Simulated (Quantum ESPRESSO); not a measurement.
# CrCl3: orders under biaxial strain, part 2 of 2

How does biaxial strain change the magnetic state of CrCl3?

Quantum ESPRESSO 7.5; PBE with U = 3.5 eV on Cr d (ortho-atomic projectors); plane waves with GBRV 1.5 PBE potentials, no spin-orbit coupling.

So far, absolute magnetization (μB): step 2 (biaxial 0.96, ferro ++) 6.81; step 3 (biaxial 0.96, antiferro +-) 6.71.

### Step 4. Biaxial 0.96, no spin polarisation

The input, pw.in:

```
&CONTROL
  calculation = 'scf'
  prefix = 'pwscf'
  outdir = './tmp'
  pseudo_dir = './pseudo'
  disk_io = 'nowf'
  tprnfor = .true.
  tstress = .true.
/
&SYSTEM
  ibrav = 0
  nat = 8
  ntyp = 2
  ecutwfc = 40
  ecutrho = 280
  nbnd = 47
  occupations = 'smearing'
  smearing = 'fd'
  degauss = 0.00367493
/
&ELECTRONS
  conv_thr = 1.6d-08
  electron_maxstep = 150
  mixing_beta = 0.3
/
ATOMIC_SPECIES
Cr     51.9961 cr_pbe_v1.5.uspp.F.UPF
Cl     35.4500 cl_pbe_v1.4.uspp.F.UPF
CELL_PARAMETERS bohr
   5.4388827982    3.1401404477   11.2660490109
  -5.4388827982    3.1401404477   11.2660490109
   0.0000000000   -6.2802808953   11.2660490109
ATOMIC_POSITIONS crystal
Cr      0.3334694100    0.3334694100    0.3334694100
Cr      0.6665305900    0.6665305900    0.6665305900
Cl      0.7189922000    0.0743753200    0.4306540800
Cl      0.9256246800    0.5693459200    0.2810078000
Cl      0.0743753200    0.4306540800    0.7189922000
Cl      0.5693459200    0.2810078000    0.9256246800
Cl      0.2810078000    0.9256246800    0.5693459200
Cl      0.4306540800    0.7189922000    0.0743753200
K_POINTS automatic
4 4 4 0 0 0
HUBBARD {ortho-atomic}
U Cr-3d 3.5000
```

Command:

```
$ OMP_NUM_THREADS=1 mpirun -n 4 pw.x -nk 4 -in pw.in > pw.out
```

Log:

```text
     [... lines left out ...]
Program PWSCF v.7.5 starts
     [... lines left out ...]
     number of atoms/cell      =            8
     [... lines left out ...]
     number of electrons       =        70.00
     number of Kohn-Sham states=           47
     kinetic-energy cutoff     =      40.0000  Ry
     charge density cutoff     =     280.0000  Ry
     scf convergence threshold =      1.6E-08
     [... lines left out ...]
      6 Sym. Ops., with inversion, found
     [... lines left out ...]
     number of k points=    14  Fermi-Dirac smearing, width (Ry)=  0.0037
     [... lines left out ...]
     iteration # 14     ecut=    40.00 Ry     beta= 0.30
     [... lines left out ...]
     Tr[ns(  1)] =   4.48295
     [... lines left out ...]
     Tr[ns(  2)] =   4.48295
     [... lines left out ...]
     the Fermi energy is     5.3847 ev
!    total energy              =    -550.57411461 Ry
     estimated scf accuracy    <          4.6E-09 Ry
     smearing contrib. (-TS)   =      -0.00829577 Ry
     [... lines left out ...]
     convergence has been achieved in  14 iterations
     [... lines left out ...]
     Total force =     0.036015     Total SCF correction =     0.000117
     [... lines left out ...]
          total   stress  (Ry/bohr**3)                   (kbar)     P=       39.22
     [... lines left out ...]
```

The job ended after 63 s (4 MPI ranks of Arm Neoverse V1, shared host; peak memory 0.72 GiB).

Numbers from this step:

```
smearing term TS : 0.1129 eV
pressure         : 3.922 GPa
final state      : non-magnetic (no spin polarisation)
```

### Step 5. Biaxial 1.04, ferro ++

Changes to pw.in since step 4:

```diff
@@ -15,3 +15,3 @@
   ecutrho = 280
-  nbnd = 47
+  nbnd = 50
   occupations = 'smearing'
@@ -19,2 +19,5 @@
   degauss = 0.00367493
+  nspin = 2
+  starting_magnetization(1) = 0.2143
+  starting_magnetization(2) = 0
 /
@@ -29,5 +32,5 @@
 CELL_PARAMETERS bohr
-   5.4388827982    3.1401404477   11.2660490109
-  -5.4388827982    3.1401404477   11.2660490109
-   0.0000000000   -6.2802808953   11.2660490109
+   5.8921230314    3.4018188183   11.2660490109
+  -5.8921230314    3.4018188183   11.2660490109
+   0.0000000000   -6.8036376366   11.2660490109
 ATOMIC_POSITIONS crystal
```

Log:

```text
     [... lines left out ...]
Program PWSCF v.7.5 starts
     [... lines left out ...]
     number of atoms/cell      =            8
     [... lines left out ...]
     number of electrons       =        70.00
     number of Kohn-Sham states=           50
     kinetic-energy cutoff     =      40.0000  Ry
     charge density cutoff     =     280.0000  Ry
     scf convergence threshold =      1.6E-08
     [... lines left out ...]
      6 Sym. Ops., with inversion, found
     [... lines left out ...]
     number of k points=    14  Fermi-Dirac smearing, width (Ry)=  0.0037
     [... lines left out ...]
     iteration # 14     ecut=    40.00 Ry     beta= 0.30
     [... lines left out ...]
     Magnetic moment per site  (integrated on atomic sphere of radius R)
     atom   1 (R=0.143)  charge= 11.7421  magn=  2.9378
     atom   2 (R=0.143)  charge= 11.7421  magn=  2.9378
     atom   3 (R=0.143)  charge=  5.2696  magn= -0.0807
     atom   4 (R=0.143)  charge=  5.2696  magn= -0.0807
     atom   5 (R=0.143)  charge=  5.2696  magn= -0.0807
     atom   6 (R=0.143)  charge=  5.2696  magn= -0.0807
     atom   7 (R=0.143)  charge=  5.2696  magn= -0.0807
     atom   8 (R=0.143)  charge=  5.2696  magn= -0.0807
     [... lines left out ...]
     Tr[ns(  1)] (up, down, total) =   3.73589  0.46513  4.20102
     [... lines left out ...]
     Tr[ns(  2)] (up, down, total) =   3.73589  0.46513  4.20102
     [... lines left out ...]
     the Fermi energy is     3.1425 ev
!    total energy              =    -551.15039888 Ry
     estimated scf accuracy    <          1.6E-09 Ry
     smearing contrib. (-TS)   =      -0.00000000 Ry
     [... lines left out ...]
     total magnetization       =     6.00 Bohr mag/cell
     absolute magnetization    =     7.33 Bohr mag/cell
     convergence has been achieved in  14 iterations
     [... lines left out ...]
     Total force =     0.025724     Total SCF correction =     0.000058
     [... lines left out ...]
          total   stress  (Ry/bohr**3)                   (kbar)     P=      -15.53
     [... lines left out ...]
```

Wall time 2.1 min (4 MPI ranks); peak memory 1.1 GiB; 8.3 min of CPU time.

This step gave:

| Item | Value |
| --- | --- |
| smearing term TS | 2.49e-10 eV |
| pressure | -1.552 GPa |
| magnetization | 6 μB |
| absolute magnetization | 7.326 μB |
| final state | ferromagnetic |
| largest moment | 2.938 μB |

### Step 6. The series

The runs not shown differ from these in the moved quantity alone.

States, by row:

```csv
biaxial,ferro ++,antiferro +-,no spin polarisation
0.96,ferromagnetic,antiferromagnetic,non-magnetic
0.98,ferromagnetic,antiferromagnetic,non-magnetic
1,ferromagnetic,antiferromagnetic,non-magnetic
1.02,ferromagnetic,antiferromagnetic,non-magnetic
1.04,ferromagnetic,antiferromagnetic,non-magnetic
```

Table of largest site moment by biaxial:

| biaxial (factor) | ferro ++ (μB) | antiferro +- (μB) |
| --- | --- | --- |
| 0.9600 | 2.73 | 2.70 |
| 0.9800 | 2.78 | 2.75 |
| 1.0000 | 2.83 | 2.80 |
| 1.0200 | 2.88 | 2.85 |
| 1.0400 | 2.94 | 2.91 |

Table of energy less that of the parallel start by biaxial; values in meV a seeded atom:

| biaxial (factor) | antiferro +- | no spin polarisation |
| --- | --- | --- |
| 0.9600 | 9.48 | 3618 |
| 0.9800 | 14.5 | 3741 |
| 1.0000 | 18.0 | 3851 |
| 1.0200 | 20.4 | 3948 |
| 1.0400 | 22.4 | 4037 |

Table of energy over the lowest by biaxial; values in meV an atom:

| biaxial (factor) | ferro ++ | antiferro +- | no spin polarisation |
| --- | --- | --- | --- |
| 0.9600 | 81.3 | 83.6 | 986 |
| 0.9800 | 35.0 | 38.6 | 970 |
| 1.0000 | 8.89 | 13.4 | 972 |
| 1.0200 | 0 | 5.11 | 987 |
| 1.0400 | 5.79 | 11.4 | 1015 |

### Step 7. What came out

```yaml
moment_parallel_start: 2.73 to 2.94 μB
states_met_from_these_starts: antiferromagnetic and ferromagnetic
```

What this shows: The moment of the parallel start goes from 2.73 μB at 0.96 to 2.94 μB at 1.04. The net moment of the cell goes from 6 to 6 μB. The radius of the spheres follows the nearest distance, so part of the change of the site moments is the spheres'. The largest moment of the start antiferro +- lies between 2.70 and 2.91 μB. The start antiferro +- lies over the parallel one at every finished point, by 9.48 to 22.4 meV a seeded atom.

[Logs and program files are shortened in this print: banners, set-up blocks, solver, clock and traceback lines can be left out without a mark of their own.]

[Logs are printed without paths, hosts, clocks, repeated set-up lines and the standing remarks that a program may print on its own settings, such as how far it seeks lower states.]

[Hosts, paths, dates, database ids (printed as entryN), source tags and the programs' standing remarks are cut or masked in the printed files.]

[Where a cell is said to come from a database of computed structures, the database is the Materials Project.]
